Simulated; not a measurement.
# KAsF6 (R-3): Se_F, q = 0, part 2 of 2

One charge state (0) of a substitutional impurity in KAsF6 (R-3), run in a cell of 64 host atoms with 1 F taken out and 1 Se put in.

Plane-wave PAW DFT, PBEsol; relaxation and single points of a defect supercell.

So far: The starting structure; Relaxation, PBEsol.

## (3) Single point on the relaxed structure

Level of this step: plane-wave PAW DFT, PBEsol; single point of a neutral defect supercell on the structure relaxed with PBEsol.

Defect states can disperse in a cell of this size, so the energy is taken again at a 2×2×2 shifted mesh, on the relaxed structure. This run also reports how far each state near the gap is spread, and the spin density at the nuclei.

The sampling is now a 2×2×2 shifted mesh.

q0_M1.point/input.yaml

```yaml
crystal:
  checkpoint: "../q0_M1.relax.run"
  host: checkpoint
basis:
  ecutwfc: 420
  xc_grid: 2
hamiltonian:
  xc: pbesol
kpoints:
  mp_grid: { grid: [2, 2, 2], shift: [0.5, 0.5, 0.5] }
magnetization:
  spin_polarized: true
  initial_magnetization: 1
  spin_locking: { lock_magnetization: hard }
scf:
  occupations: { method: fermi_dirac, width: 0.01 }
  max_iter: 100
output:
  forces: true
  eigenvalues: true
  charged_corrections:
    epsilon: [1.98, 1.98, 2.03]
    static_epsilon: [8.0, 8.0, 5.61]
    defect_position: [0.388024, 0.361206, 0.537793]
  eigenstates: { localisation: true }
  populations: true
  efg: {}
  band_densities: [{ bands: [v1, v1] }, { bands: [c1, c1] }]
  write_density: true
  write_potential: true
  volumetric_format: npy
  elf: true
checkpoint:
  read: "../q0_M1.relax.run"
  write: "../q0_M1.point.run"
  compress: false
  write_wavefunctions: false
  write_every: 100000
```

Launch:

```sh
dft run input.yaml --threads 4 --pin off --max-ram 7536MiB --backend cpu --events-out ev --progress --plain --runs-dir out
```

Numbers of over 12 decimals in the logs are rounded to 6 here.

The log of the run:

```text
[...]
crystal.checkpoint: the structure is that of <dir>, a `relax` run, at its step 12: its result, under pbesol at a charge of 0 e; 64 atoms read, 0 with a starting moment; crystal.structure_sha256 for this input is
[...]
Crystal: 64 atoms, lattice volume = 929.417 Å³
Basis set: ecut = 420 eV, 18215 PW (Γ), exchange–correlation on 144×144×144 points (8 copies of the dense FFT grid, shifted against one another)
Bands: 333, of which v1, the nominal top of the filled ones, is band 269 counted from 1 (268 counted from 0)
Symmetry: 1 space group operations
[...]
k-points: 4 of 8 (time reversal used)
[...]
Starting moments: Σ|m| = 1 μB on 64 of 64 sites; this step starts from the density that it was given
[...]
SCF iter   4: F=-93698.356510 eV  HF=-93698.356510 eV  |F-HF|=1.82e-9  |Δ(HF+E_count)|=   4.66e-8  Δρ=3.94e-7 (↑3.94e-7 ↓3.89e-7)  dr2=7.69e-9  dr2_m=1.12e-10  M=1.000 μB ∫|m|=1.104 μB  ethr=1.07e-11  ⟨swp⟩=7.0  Hψ=12719  notcnv=0
SCF 1 converged in 4 iterations: F = -93698.356510 eV  dr2 = 7.69e-9
[...]
SCF converged after 4 iterations
Magnetization: 1.0000 μB (269.0000 up, 268.0000 down)
Absolute magnetization: 1.0759 μB (∫|ρ↑−ρ↓|, with the PAW one-centre terms)
[...]
Per-site moments (μB) at R_I (Å): [(-0.000290785, 1.105132), (-4.341494420016624e-6, 0.719710), (8.883127704318333e-6, 0.724742), [... 61 left out ...]
Free energy (F): -93698.356510 eV
[...]
Internal energy: -93698.356510 eV  (E = F + TS)
E sigma→0 (E₀):  -93698.356510 eV
Fermi energy:    3.926191 (↑ 4.764713, ↓ 3.926191) eV
[...]
--- Forces (eV/Å), atoms counted from 1 ---
  atom   1  K     -0.00083901     0.00461185    -0.00251633
  atom   2  As    -0.00080245     0.00039799    -0.00040168
  [... 8 atoms left out ...]
  atom  11  F      0.00291649    -0.00114495     0.00110819
  [... 2 atoms left out ...]
  atom  14  Se     0.00152873     0.00316754     0.00009765
  [... 1 atom left out ...]
  atom  16  F     -0.00221743    -0.00107660     0.00030650
  [... 6 atoms left out ...]
  atom  23  F     -0.00118921    -0.00125548    -0.00064144
  [... 8 atoms left out ...]
  atom  32  F     -0.00057340     0.00157875    -0.00027436
  [... 4 atoms left out ...]
  atom  37  F      0.00004614    -0.00133458    -0.00293184
  [... 5 atoms left out ...]
  atom  43  F      0.00198337     0.00134808     0.00109044
  [... 1 atom left out ...]
  atom  45  F      0.00018819    -0.00031997    -0.00012136
  [... 12 atoms left out ...]
  atom  58  As     0.00125552    -0.00520200    -0.00018555
  [... 6 atoms left out ...]
  max |Σ_I F_I| component: 1.44e-5 eV/Å
--- PAW observables at the nuclei: V_zz in 10²¹ V/m², potentials from the cell's mean, atoms counted from 1 ---
  atom   1  K  V_zz =    -1.151419   η = 0.4353   by run symmetry: allowed
            electrostatic potential = -2064.034961 V   contact ρ = 34664.804817 e/Å³   contact ρ_s (e/Å³): all electrons -0.034292, valence -0.033954
  [... 18 lines on atoms farther from the defect left out ...]
  atom  11  F  V_zz =   +18.725662   η = 0.0479   by run symmetry: allowed
[...]
atom  14  Se V_zz =   -67.948391   η = 0.2617   by run symmetry: allowed
[...]
atom  16  F  V_zz =   +18.732836   η = 0.0253   by run symmetry: allowed
[...]
atom  23  F  V_zz =   +17.763172   η = 0.0425   by run symmetry: allowed
[...]
atom  32  F  V_zz =   +17.448905   η = 0.1612   by run symmetry: allowed
[...]
atom  37  F  V_zz =   +17.775908   η = 0.0207   by run symmetry: allowed
[...]
atom  43  F  V_zz =   +17.358821   η = 0.1463   by run symmetry: allowed
[...]
atom  45  F  V_zz =   +19.904589   η = 0.0604   by run symmetry: allowed
[...]
atom  58  As V_zz =    -9.400661   η = 0.0391   by run symmetry: allowed
[...]
--- Band table (eV; the first three rows and the last of 8) ---
[...]
[... further k-points left out ...]
--- Löwdin populations: 64 sites ---
  site symbol       q [e]    m [muB]
     0      K      8.1917    -0.0009
     1     As     12.7723    -0.0000
  [... 8 atoms left out ...]
    10      F      7.4493     0.0245
  [... 2 atoms left out ...]
    13     Se     16.0084     0.9190
  [... 1 atom left out ...]
    15      F      7.4482     0.0179
  [... 6 atoms left out ...]
    22      F      7.4748     0.0114
  [... 8 atoms left out ...]
    31      F      7.4814     0.0036
  [... 4 atoms left out ...]
    36      F      7.4767     0.0047
  [... 5 atoms left out ...]
    42      F      7.4797     0.0053
  [... 1 atom left out ...]
    44      F      7.4505     0.0003
  [... 12 atoms left out ...]
    57     As     13.0909    -0.0102
  [... 6 atoms left out ...]
  spilling = 0.004872 (of n_electrons = 537.000000)
--- Band densities, each state counted as filled ---
  window                                       electrons  max residual (eV)  cut levels
  bands: [v1, v1]                    1.000000 + 1.000000             9.7e-5           0
  bands: [c1, c1]                    1.000000 + 1.000000             9.3e-5           0
```

It took 1.9 min on 4 threads of Intel Xeon 6975P-C (Granite Rapids), shared host; peak memory 5.9 GiB.

Under PBEsol at a 2×2×2 shifted mesh the largest force component on this structure is 0.01 eV/Å.

States next to the filling edge at the first k-point, on the run's own zero (eigenstates.tsv). The participation number counts the atoms that a state is spread over, of 64; bands count from 0.

```tsv
spin	band	energy (eV)	occupation	participation	largest share on	share
down	262	0.590	1.00	18.9	F24	0.12
down	263	0.623	1.00	16.1	F62	0.11
down	264	0.673	1.00	13.1	F52	0.22
down	265	0.872	1.00	5.1	F32	0.25
down	266	1.866	1.00	5.2	Se14	0.36
down	267	3.585	1.00	1.7	Se14	0.77
down	268	4.267	0.00	1.8	Se14	0.74
down	269	6.421	0.00	40.4	Se14	0.07
down	270	6.615	0.00	20.8	Se14	0.13
down	271	6.733	0.00	22.8	As18	0.11
down	272	6.764	0.00	25.0	As2	0.12
up	263	0.617	1.00	16.5	F62	0.11
up	264	0.662	1.00	17.4	F52	0.18
up	265	0.863	1.00	5.1	F32	0.25
up	266	1.689	1.00	5.2	Se14	0.37
up	267	2.922	1.00	1.9	Se14	0.72
up	268	3.279	1.00	1.7	Se14	0.77
up	269	6.360	0.00	17.3	As58	0.14
up	270	6.553	0.00	29.2	Se14	0.08
up	271	6.725	0.00	23.7	As18	0.10
up	272	6.763	0.00	24.6	As2	0.13
up	273	6.782	0.00	36.4	As26	0.07
```

Under PBEsol at the first k-point of a 2×2×2 shifted mesh, the highest filled state is spin down, spread over 2 of 64 atoms, and the lowest empty one, 0.68 eV above it, is spin down, spread over 2 of 64 atoms.

Valence electrons by atom (Löwdin), nearest atoms first, with the excess over far atoms of the same element, which can also hold differences between inequivalent host sites (the log counts sites from 0):

```tsv
atom	distance from the centre (Å)	electrons	excess
Se14	0.38	16.008	-
As58	1.97	13.091	0.319
F43	2.70	7.480	0.027
F32	2.71	7.481	0.028
F23	2.72	7.475	0.022
F37	2.73	7.477	0.024
F11	2.89	7.449	-0.004
F16	3.02	7.448	-0.005
```

The largest moments in the atoms' spheres: Se14 0.45, F11 0.03, F16 0.02, F23 0.01, F43 0.01, F7 0.01 μB.

Contact couplings A = (2/3) μ0 ge μB gN μN ρs / (2S h), for each element's most abundant magnetic isotope:

```tsv
atom	isotope	distance from the centre (Å)	contact spin density (e/Å³)	A (MHz)
F11	19F	2.89	0.372	232.1
As58	75As	1.97	-1.44	-164.3
F16	19F	3.02	0.164	102.5
Se14	77Se	0.38	-0.705	-89.4
F23	19F	2.72	0.0487	30.4
F7	19F	3.35	0.0418	26.1
F36	19F	3.33	0.0404	25.2
As26	75As	4.19	0.157	17.9
F5	19F	3.65	0.0191	11.9
F43	19F	2.70	0.0177	11.1
```

Spin density in the ab plane at fractional z = 0.538, through the centre, with atoms of As and Se and F within 0.45 Å of it.

Values in e/Å³, 13 rows by 16 columns, each cell a mean:
```
 0.00  0.00  0.00  0.00  0.00  0.00  0.00  0.00  0.00  0.00  0.00  0.00  0.00  0.00  0.00  0.00
 0.00  0.00  0.00  0.00  0.00  0.00  0.00  0.00  0.00  0.00  0.00  0.00  0.00  0.00  0.00  0.00
 0.00  0.00  0.00  0.00  0.00  0.00  0.00  0.00  0.00  0.00  0.00  0.00  0.00  0.00  0.00  0.00
 0.00  0.00  0.00  0.00  0.00  0.00  0.00  0.00  0.00  0.00  0.00  0.00  0.00  0.00  0.00  0.00
 0.00  0.00  0.00  0.00  0.00  0.00  0.00  0.00  0.00  0.00  0.00  0.00  0.00  0.00  0.00  0.00
 0.00  0.00  0.00  0.00  0.00  0.00  0.00  0.00  0.00  0.00  0.00  0.00  0.00  0.00  0.00  0.00
 0.00  0.00  0.00  0.00  0.01  0.03  0.02 -0.01 -0.01  0.00  0.00  0.00  0.00  0.00  0.00  0.00
 0.00  0.00  0.00  0.01  0.12  0.20  0.05  0.01  0.01  0.00  0.00  0.00  0.00  0.00  0.00  0.00
 0.00  0.00  0.00  0.03  0.17  0.03  0.07  0.15  0.03  0.00  0.00  0.00  0.00  0.00  0.00  0.00
 0.00  0.00  0.00  0.01  0.02  0.06  0.22  0.12  0.02  0.00  0.00  0.00  0.00  0.00  0.00  0.00
 0.00  0.00  0.00  0.00  0.00  0.02  0.03  0.01  0.00  0.00  0.00  0.00  0.00  0.00  0.00  0.00
 0.00  0.00  0.00  0.00  0.00  0.00  0.00  0.00  0.00  0.00  0.00  0.00  0.00  0.00  0.00  0.00
 0.00  0.00  0.00  0.00  0.00  0.00  0.00  0.00  0.00  0.00  0.00  0.00  0.00  0.00  0.00  0.00
```
Columns run along a (9.9 Å), rows up along b (9.9 Å). Atoms in or near the plane, at fractional coordinates: As at (0.99, 0.00), Se at (0.36, 0.33), As at (0.00, 0.50), F at (0.39, 0.85), As at (0.50, 0.99), F at (0.89, 0.36), As at (0.52, 0.52), F at (0.89, 0.86).

ELF in the ab plane at fractional z = 0.538, through the centre, with atoms of As and Se and F within 0.45 Å of it. It is the smooth field of the valence electrons, not physical close to the nuclei.

Ten even steps from '_' (0.00) to '@' (0.82), each cell a mean:
```
::==++####**::______..::==----==**%%%%##--______..--==--
----++##%%**..__..++######++--==**%%%%##::__..++######++
....--==++--____++@@@@##%%**::..--****--____++@@@@##%%**
..____....____..**@@%%##@@##..__......____..##@@%%##@@##
______________..++%%@@@@@@++________________++%%@@@@@@++
______..::..____..==****==..______::----____..==****==..
____==**##++..__________________--##%%##==______..______
__..**@@@@##--__________......__==%%@@@@**..____________
..::++%%%%##--________..::--::..--##%%##==________..::::
----==++==::__________..::====--------..__________::--==
------::..____________..--==------::....__________::--==
::--======--..______..::++++----==++****==..______..----
--==**##%%##::__..--++**%%##**++++##%%%%**..____::--====
----++##%%++..::**####%%@@@@**----**%%##==__..++%%%%##++
::..--++++::..**%%##**##%%%%==....==++==..__==@@@@##%%##
..____....__==%%%%==::==####--______..____..**@@%%##@@%%
..__________++%%@@++==**%%##--______________==%%@@@@@@**
______..____::##@@@@%%@@%%++..__......______..==++**==..
__..++**++..__--##%%##**==..__..++##**--________________
__--##@@%%==____::::::..______--##@@@@**::______________
..--##%%%%++..________........::**%%%%++..________......
::--++++--..__________..----::--====--..__________..::--
--==--..______________::--==------....____________..--==
..--======--..________..----::--====++==::________::--::
```
Columns run along a (9.9 Å), rows up along b (9.9 Å). Atoms in or near the plane, at fractional coordinates: As at (0.99, 0.00), Se at (0.36, 0.33), As at (0.00, 0.50), F at (0.39, 0.85), As at (0.50, 0.99), F at (0.89, 0.36), As at (0.52, 0.52), F at (0.89, 0.86).

Valence density in the ab plane at fractional z = 0.538, through the centre, with atoms of As and Se and F within 0.45 Å of it. It is the smooth field of the valence electrons, not physical close to the nuclei.

Values in e/Å³, 13 rows by 16 columns, each cell a mean:
```
 4  1  1  0  0  0  1  2  3  1  1  0  0  0  1  3
 0  0  0  0  0  2  8  2  0  0  0  0  0  3  8  2
 0  0  0  0  0  1  3  1  0  0  0  0  0  1  3  0
 0  0  0  0  0  0  0  0  0  0  1  0  0  0  0  0
 0  1  1  0  0  0  0  0  0  1  1  0  0  0  0  0
 2  1  0  0  0  0  0  1  4  1  0  0  0  0  0  1
 6  1  1  0  0  0  0  1  5  1  1  0  0  0  0  2
 1  1  1  0  0  1  1  1  0  0  1  0  0  1  4  1
 0  0  0  0  1 17 12  1  0  0  0  0  0  2  8  2
 0  0  0  0  0  3  2  0  0  0  0  0  0  0  0  0
 0  1  1  0  0  0  0  0  0  1  1  0  0  0  0  0
 0  1  0  0  0  0  0  0  0  1  0  0  0  0  0  0
 7  1  0  0  0  0  0  3  6  1  0  0  0  0  0  4
```
Columns run along a (9.9 Å), rows up along b (9.9 Å). Atoms in or near the plane, at fractional coordinates: As at (0.99, 0.00), Se at (0.36, 0.33), As at (0.00, 0.50), F at (0.39, 0.85), As at (0.50, 0.99), F at (0.89, 0.36), As at (0.52, 0.52), F at (0.89, 0.86).

From the caveats of place-levels on the PBEsol run of this state at a 2×2×2 shifted mesh, each cut to its opening words:

- charge 0 (1 μB): its displacements don't fall off away from the defect: farther atoms stand 0.099 Å off the host's places
- charge 0 (1 μB): flagged: stability check not made

## (4) What came out

```yaml
charge: 0
total_moment: 1.00 μB, locked in the input
energy_gained_in_the_first_finished_relaxation_of_this_state_as_set_up: 6.22 eV, from the randomly displaced start
largest_displacement_from_the_ideal_sites: 0.48 Å
neighbours_of_se14: As 2.34, F 2.79, F 2.86, F 2.90, F 2.95, F 2.98, F 3.04 Å
move_of_se14_off_its_site: 0.39 Å
highest_filled_state_at_the_first_k_point: spin down, spread over 2 of 64 atoms
lowest_empty_state_at_the_first_k_point: 0.68 eV above it, spin down, spread over 2 of 64 atoms
largest_contact_hyperfine_coupling: 232 MHz (19F, F11)
```

In words: At charge 0 the cell relaxes by 6.22 eV from its start (a figure that depends in part on that start) in its first finished relaxation; after the last one (PBEsol) atoms stand up to 0.48 Å from the ideal sites; at the first k-point the highest filled state is spread over 2 of 64 atoms and the lowest empty one lies 0.68 eV above it. place-levels (PBEsol) holds charge 0 at 1 μB, and puts (0/−1) at 4.07 eV above the valence top, with a gap of 5.31 eV. The energy fell by 6.217 eV from the randomly displaced start; against the sites as typed, K9 ends farthest off, by 0.48 Å, once the mean shift is taken out. What this leaves open: PBEsol makes the gap too small and tends to spread out bound carriers.

[Logs are printed without paths, hosts, clocks, repeated set-up lines and the standing remarks that a program may print on its own settings, such as how far it seeks lower states.]

[Hosts, paths, dates, database ids (printed as entryN), source tags and the programs' standing remarks are cut or masked in the printed files.]

[A defect's name tells the site on which it was built; relaxed atoms can leave that site.]

[For some hosts the program warned that the k-mesh of the response run may be too coarse for force constants and the static dielectric constant; such warnings are not shown here.]
